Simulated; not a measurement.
# NaTaO3 (Pnma): G0W0 under other settings

A base run on NaTaO3 (Pnma), then changed inputs.

Main program and level: unnamed code; G0W0 on LDA, plane waves, PAW.

## (1) Starting point

It takes space group Pnma (No. 62, orthorhombic). Conventional cell: a = 5.521 Å, b = 7.789 Å, c = 5.477 Å, α = 90.00°, β = 90.00°, γ = 90.00°. Nearest to Na lie 9 O at 2.42 to 2.94 Å. Nearest to Ta lie 6 O at 1.98 Å. Nearest to O lie 2 Ta at 1.98 Å and 3 Na at 2.42 to 2.94 Å. O has 2 Ta at 1.98 Å and 3 Na at 2.43 to 2.74 Å nearest. Farther neighbours and most contacts between anions are not listed.

The cell and positions come from the Crystallography Open Database and are kept as given unless a step says otherwise. Spin-orbit coupling is left out unless a step names it. The default PAW set here is soft_2. Its files were made with PBE.

## (2) The base run: 2×2×2 mesh, 161 empty bands, screening to 45 eV

Now the one-shot GW correction: screening in the RPA, then the self-energy of the levels asked for.

Contents of input.yaml:

```yaml
crystal:
  lattice:
    - [5.5212, 0.0, 0.0]
    - [0.0, 7.789, 0.0]
    - [0.0, 0.0, 5.4768]
  atoms:
    - { symbol: Na, position: [0.518, 0.25, 0.0023] }
    - { symbol: Na, position: [0.482, 0.75, 0.9977] }
    - { symbol: Na, position: [0.982, 0.75, 0.5023] }
    - { symbol: Na, position: [0.018, 0.25, 0.4977] }
    - { symbol: Ta, position: [0.0, 0.0, 0.0] }
    - { symbol: Ta, position: [0.0, 0.5, 0.0] }
    - { symbol: Ta, position: [0.5, 0.0, 0.5] }
    - { symbol: Ta, position: [0.5, 0.5, 0.5] }
    - { symbol: O, position: [0.9899, 0.25, 0.9384] }
    - { symbol: O, position: [0.0101, 0.75, 0.0616] }
    - { symbol: O, position: [0.5101, 0.75, 0.4384] }
    - { symbol: O, position: [0.4899, 0.25, 0.5616] }
    - { symbol: O, position: [0.2845, 0.031, 0.2143] }
    - { symbol: O, position: [0.7155, 0.531, 0.7857] }
    - { symbol: O, position: [0.2155, 0.969, 0.7143] }
    - { symbol: O, position: [0.7845, 0.469, 0.2857] }
    - { symbol: O, position: [0.7155, 0.969, 0.7857] }
    - { symbol: O, position: [0.2845, 0.469, 0.2143] }
    - { symbol: O, position: [0.7845, 0.031, 0.2857] }
    - { symbol: O, position: [0.2155, 0.531, 0.7143] }
kpoints:
  mp_grid: { grid: [2, 2, 2] }
hamiltonian:
  xc: lda
scf:
  occupations: { method: fixed }
gw:
  n_empty_bands: 161
  ecut_chi: 45
  qp_bands: [v4, c4]
  qp_kpoints: band_edges
  screening: { model: contour_deformation }
```

Command:

```sh
$ dft run input.yaml --threads 24 --pin off --max-ram 82944MiB --backend cuda --events-out ev --progress --plain --runs-dir out --devices 1 --max-vram 78GiB
```

Numbers of over 12 decimals in the logs are rounded to 6 here.

What it wrote:

```text
GPUs: using 1 of 1 available (devices: 1).
Engine: dft, aarch64-unknown-linux-gnu
Pseudopotentials: kind: paw
Pseudopotential: Na, paw, valence charge 9, recommended cutoff 420 eV (normal), Na.paw
Pseudopotential: Ta, paw, valence charge 13, recommended cutoff 420 eV (normal), Ta.paw
Pseudopotential: O, paw, valence charge 6, recommended cutoff 420 eV (normal), O.paw
Functional definition: SPW92
  exchange = slater_x
  correlation = pw_c
[...]
Crystal: 20 atoms, lattice volume = 235.528 Å³
Basis set: ecut = 420 eV, 4555 PW (Γ)
Bands: 100, of which v1, the nominal top of the filled ones, is band 80 counted from 1 (79 counted from 0)
Symmetry: 8 space group operations
Space group: Pnma (ITA 62), of the structure as read, at distance tolerance 6.2e-5 Å
k-points: 8
Non-local potential: Na, projectors of the file, l = 0: 3, l = 1: 2, l = 2: 1
Non-local potential: Ta, projectors of the file, l = 0: 3, l = 1: 2, l = 2: 2, l = 3: 1
Non-local potential: O, projectors of the file, l = 0: 2, l = 1: 2, l = 2: 1
PAW form: soft (Blöchl's): semilocal exchange-correlation on the pseudo side does not see the compensation charge
PAW frozen core: Na, regenerated for the run's functional, and the local potential with it (the file was generated under x = pbe(κ = 0.804, μ = 0.219515), c = pbe(β = 0.066725))
PAW frozen core: Ta, regenerated for the run's functional, and the local potential with it (the file was generated under x = pbe(κ = 0.804, μ = 0.219515), c = pbe(β = 0.066725))
PAW frozen core: O, regenerated for the run's functional, and the local potential with it (the file was generated under x = pbe(κ = 0.804, μ = 0.219515), c = pbe(β = 0.066725))
PAW one-centre angular grid: Na, 110 points (default); XC on 64 Gauss nodes
PAW one-centre angular grid: Ta, 590 points (default); XC on 64 Gauss nodes
PAW one-centre angular grid: O, 110 points (default); XC on 64 Gauss nodes
Initial density: superposition of atomic densities (neutral atoms: chi_scale 0, normalization atom), corrected by the library's trained network
Initial wavefunctions: pseudopotential atomic-orbital guess
[...]
Functional: x = slater, c = lda
SCF iter   1: F=—  HF=-51284.005589 eV  |F-HF|=—  |Δ(HF+E_count)|=         —  Δρ=1.86e-2  dr2=7.44e-1  ethr=1.77e-3  ⟨swp⟩=4.6  Hψ=2744  notcnv=0  defer=134
preconditioner: auto → Resta (q_TF=auto, 2.558 Å⁻¹)  ε∞=4.1  [insulator: Δε(μ)=2.254 eV  Ē_g=15.074 eV  n_scr=62 (ndim 8)  ℏωp=26.5 eV  f_vac=0.021  ε∞_Penn≈4.1]
SCF iter   2: F=—  HF=-51283.823895 eV  |F-HF|=—  |Δ(HF+E_count)|=   1.82e-1  Δρ=5.86e-3  dr2=4.02e-2  ethr=4.65e-4  ⟨swp⟩=2.0  Hψ=1271  notcnv=0  defer=134
SCF iter   3: F=—  HF=-51283.812680 eV  |F-HF|=—  |Δ(HF+E_count)|=   1.12e-2  Δρ=2.12e-3  dr2=6.76e-3  ethr=2.52e-5  ⟨swp⟩=2.0  Hψ=1097  notcnv=0  defer=138
SCF iter   4: F=—  HF=-51283.810768 eV  |F-HF|=—  |Δ(HF+E_count)|=   1.91e-3  Δρ=5.42e-4  dr2=5.55e-4  ethr=4.22e-6  ⟨swp⟩=2.2  Hψ=1029  notcnv=0  defer=140
SCF iter   5: F=—  HF=-51283.810664 eV  |F-HF|=—  |Δ(HF+E_count)|=   1.04e-4  Δρ=2.17e-4  dr2=9.86e-5  ethr=3.47e-7  ⟨swp⟩=2.2  Hψ=1122  notcnv=0  defer=100
SCF iter   6: F=—  HF=-51283.810649 eV  |F-HF|=—  |Δ(HF+E_count)|=   1.57e-5  Δρ=7.96e-5  dr2=1.50e-5  ethr=6.16e-8  ⟨swp⟩=2.0  Hψ=1074  notcnv=0  defer=100
SCF iter   7: F=—  HF=-51283.810646 eV  |F-HF|=—  |Δ(HF+E_count)|=   2.16e-6  Δρ=1.83e-5  dr2=9.81e-7  ethr=9.40e-9  ⟨swp⟩=2.1  Hψ=1038  notcnv=0  defer=100
SCF iter   8: F=-51283.810646 eV  HF=-51283.810646 eV  |F-HF|=6.48e-9  |Δ(HF+E_count)|=   2.28e-7  Δρ=2.21e-6  dr2=1.58e-8  ethr=6.25e-11  ⟨swp⟩=10.9  Hψ=3271  notcnv=0
SCF 1 converged in 8 iterations: F = -51283.810646 eV  dr2 = 1.58e-8
[...]
NSCF: frozen V_eff on 8 k-points
[...]
SCF converged after 8 iterations
[...]
0    84     10.2408   -12.9687    -4.4067   -19.0141  0.7929    11.9321    11.8796  root
     1    77      7.0684   -25.6056     5.0544   -20.4601  0.7355     6.9771     6.9773  root
     1    78      7.0684   -25.6056     5.0544   -20.4601  0.7355     6.9771     6.9773  root
     1    79      7.2104   -25.5550     4.9759   -20.5261  0.7375     7.1574     7.1575  root
     1    80      7.2104   -25.5550     4.9759   -20.5261  0.7375     7.1574     7.1575  root
     1    81     11.5365   -14.5195    -4.1587   -20.3236  0.7778    13.2384    13.1819  root
     1    82     11.5365   -14.5195    -4.1587   -20.3236  0.7778    13.2384    13.1819  root
     1    83     11.5655   -14.6885    -4.0971   -20.4261  0.7766    13.2620    13.2060  root
[...]
7    81     11.5375   -14.6029    -4.1507   -20.3941  0.7762    13.2347    13.1779  root
     7    82     11.5375   -14.6029    -4.1507   -20.3941  0.7762    13.2347    13.1779  root
     7    83     11.5375   -14.6029    -4.1507   -20.3941  0.7762    13.2347    13.1779  root
     7    84     11.5375   -14.6029    -4.1507   -20.3941  0.7762    13.2347    13.1779  root
```

Run time: 3 s. Hardware: 1 × NVIDIA GB200 (shared by 2 runs) with 24 threads of Arm Neoverse V2, shared host; peak memory 1.3 GiB; 8.4 s of CPU time.

This step gave:

```yaml
bands_summed: 241
rpa_eps_infinity_on_this_mesh_eigenvalues: 5.702, 6.227, 6.516
plane_waves_in_the_screening_matrix: 155
q_points_in_the_mesh: 8
g0w0_gap_on_the_mesh: 4.147 eV
k_of_the_valence_top: 0, 0, 0
k_of_the_conduction_bottom: 0, 0, 0
starting_gap_on_the_mesh: 2.554 eV
z_at_the_valence_top: 0.7403
z_at_the_conduction_bottom: 0.7955
least_direct_g0w0_gap_on_the_computed_points: 4.147 eV
```

The gap on the mesh goes from 2.55 eV to 4.15 eV, a correction of +1.59 eV. Between the two edge states, bare exchange in place of the xc potential would open the gap by 10.74 eV, and correlation takes back 9.15 eV.

## (3) Variant: static remainder

This step: G0W0 on LDA, plane waves, norm-conserving pseudopotentials.

input.yaml, as its differences from that of step 2:

```diff
@@ -30,2 +30,3 @@
   xc: lda
+  pseudopotentials: { kind: nc }
 scf:
@@ -33,4 +34,4 @@
 gw:
-  n_empty_bands: 161
-  ecut_chi: 45
+  n_empty_bands: 248
+  ecut_chi: 100
   qp_bands: [v4, c4]
@@ -38 +39,2 @@
   screening: { model: contour_deformation }
+  static_remainder: true
```

What it wrote:

```text
Warning: gw takes pair_densities: pseudo, which can misplace gaps by tens of per cent, since gw.static_remainder lacks the terms of the atoms
GPUs: using 1 of 1 available (devices: 1).
[...]
Crystal: 20 atoms, lattice volume = 235.528 Å³
Basis set: ecut = 1197.300995 eV, 22107 PW (Γ)
Bands: 100, of which v1, the nominal top of the filled ones, is band 80 counted from 1 (79 counted from 0)
[... 1 set-up line as in the run before ...]
[...]
k-points: 8
[...]
SCF iter   1: F=—  HF=-17481.231708 eV  |F-HF|=—  |Δ(HF+E_count)|=         —  Δρ=8.10e-2  dr2=9.80e0  ethr=3.10e-3  ⟨swp⟩=4.9  Hψ=2649  notcnv=0  defer=113
[...]
SCF iter   9: F=-17477.015563 eV  HF=-17477.015563 eV  |F-HF|=1.94e-8  |Δ(HF+E_count)|=   7.10e-7  Δρ=6.67e-6  dr2=5.71e-8  ethr=6.25e-11  ⟨swp⟩=11.9  Hψ=4076  notcnv=0
SCF 1 converged in 9 iterations: F = -17477.015563 eV  dr2 = 5.71e-8
[...]
NSCF: frozen V_eff on 8 k-points
[...]
G₀W₀ screening: q 1/8
[... further progress lines ...]
SCF converged after 9 iterations
Free energy (F): -17477.015563 eV
[...]
Internal energy: -17477.015563 eV  (E = F + TS)
E sigma→0 (E₀):  -17477.015563 eV
Fermi energy:    7.413788 eV
[...]
0    84     10.1456    -9.3308    -5.0892   -15.4294  0.7882    11.1719    11.1549  root
     1    77      6.9537   -24.7336     4.7107   -19.2722  0.7272     6.1907     6.2031  root
     1    78      6.9537   -24.7336     4.7107   -19.2722  0.7272     6.1907     6.2031  root
     1    79      7.0970   -24.6948     4.6297   -19.3448  0.7285     6.3657     6.3767  root
     1    80      7.0970   -24.6948     4.6297   -19.3448  0.7285     6.3657     6.3767  root
     1    81     11.4341   -11.0395    -4.8344   -16.8104  0.7710    12.3873    12.3707  root
     1    82     11.4341   -11.0395    -4.8344   -16.8104  0.7710    12.3873    12.3707  root
     1    83     11.4628   -11.2535    -4.7684   -16.9490  0.7696    12.4060    12.3898  root
[...]
7    81     11.4352   -11.1237    -4.8252   -16.8796  0.7694    12.3828    12.3659  root
     7    82     11.4352   -11.1237    -4.8252   -16.8796  0.7694    12.3828    12.3659  root
     7    83     11.4352   -11.1237    -4.8252   -16.8796  0.7694    12.3828    12.3659  root
     7    84     11.4352   -11.1237    -4.8252   -16.8796  0.7694    12.3828    12.3659  root
```

Elapsed: 5.1 s, on 1 × NVIDIA GB200 (shared by 2 runs) with 24 threads; peak memory 2.9 GiB; 19 s of CPU time.

Against the base:

```
              setting         base          variant
                files  default PAW  norm-conserving
          empty bands          161              248
screening cutoff (eV)           45              100
     static remainder            -             true
```

```
                                    quantity  variant   base
                    starting gap on the mesh    2.571  2.554
                        G0W0 gap on the mesh    4.243  4.147
least direct G0W0 gap on the computed points    4.243  4.147
                        Z at the valence top    0.731  0.740
                  Z at the conduction bottom    0.791  0.796
```

## (4) Outcome

| Quantity | Value |
| --- | --- |
| base | 4.15 eV, 3 s |
| static remainder | 4.24 eV, 5.1 s |

In words: Static remainder: the gap moves by +0.10 eV (the plane-wave cutoff goes from 420 to 1197.3 eV); such settings are too crude to quote. The variant differs from the base in files, empty bands, screening cutoff and static remainder together, so the change can't be laid to one of them. This option needs pseudo pair densities, which the log warns can misplace gaps. All runs here use a coarse mesh and modest cutoffs; they test settings and are not final values. The 2×2×2 mesh is coarse for this cell (its supercell is 11 Å along the shortest edge). The RPA ε∞ on it, from the LDA start, is 5.70, 6.23 and 6.52; such meshes misread the long-range screening, most where the gap is narrow. The many-body steps are scalar-relativistic: spin-orbit coupling is not in them.

[Paths, hosts, dates, memory and timing lines, banners, echoed tables and standing remarks are left out of the program output.]

[Logs are printed without paths, hosts, clocks, repeated set-up lines and the standing remarks that a program may print on its own settings, such as how far it seeks lower states.]

[Runs of the session that timed out or met a known fault of the program may be left out.]

[Cells called generated may have been cut or substituted from an entry of the Crystallography Open Database or the Materials Project.]

[Hosts, paths, dates, database ids (printed as entryN), source tags and the programs' standing remarks are cut or masked in the printed files.]
